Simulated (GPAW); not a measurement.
Two runs on MgSe (Fm-3m).

The database entry behind the starting cell differs from later determinations by our own check (0.1 to 0.3 % short, probably kX units), so it need not match the best structure at ambient conditions.

```xyz
2
Lattice="0.0000 2.7255 2.7255 2.7255 0.0000 2.7255 2.7255 2.7255 0.0000" Properties=species:S:1:pos:R:3 pbc="T T T"
Mg    0.0000    0.0000    0.0000
Se    2.7255    2.7255    2.7255
```

The cell and positions come from the Crystallography Open Database and are kept as given unless a step says otherwise.

The first (GPAW, G0W0 on PBE, PAW, 4×4×4 mesh, 128 bands, screening to 125 eV, Godby-Needs plasmon pole) moved the gap on the mesh from 1.82 eV to 2.92 eV.

**Question.** What gap does the second give (GPAW, G0W0 on PBE, PAW, 4×4×4 mesh, 128 bands, screening to 125 eV, full frequency, Hilbert transform)?

2.94 eV, that is +0.01 eV from the first. These two treatments agree here; that need not hold for other pole counts or grids.

These stock PAW sets were not made for GW; the filled d or f shell of Se lies in the frozen core, which bears on start and correction.

In the G0W0 run levels were corrected at 2 k points alone, so a gap called «on the mesh» is the least over those, and an edge elsewhere would be missed.

Wall times in the study that this comes from, which may hold more runs than are used here (GPAW, PBE, MgSe, 2 atoms, k-mesh 4×4×4, cutoff 450 eV), all on 4 MPI ranks of Arm Neoverse V2, shared host:

| run | bands | screening cutoff | frequencies | wall time |
| --- | --- | --- | --- | --- |
| states at fixed density | 138 | – | – | 4.1 s |
| G0W0 | 128 | 125 eV | plasmon pole | 16 s |
| G0W0 | 128 | 125 eV | full frequency | 40 s |

Each time is that of one step. Some steps read the files of earlier runs, which need not all be listed here.

[Paths, hosts, dates, memory and timing lines, banners, echoed tables and standing remarks are left out of the program output.]

[Logs are printed without paths, hosts, clocks, repeated set-up lines and the standing remarks that a program may print on its own settings, such as how far it seeks lower states.]

[Runs of the session that timed out or met a known fault of the program may be left out.]

[Hosts, paths, dates, database ids (printed as entryN), source tags and the programs' standing remarks are cut or masked in the printed files.]
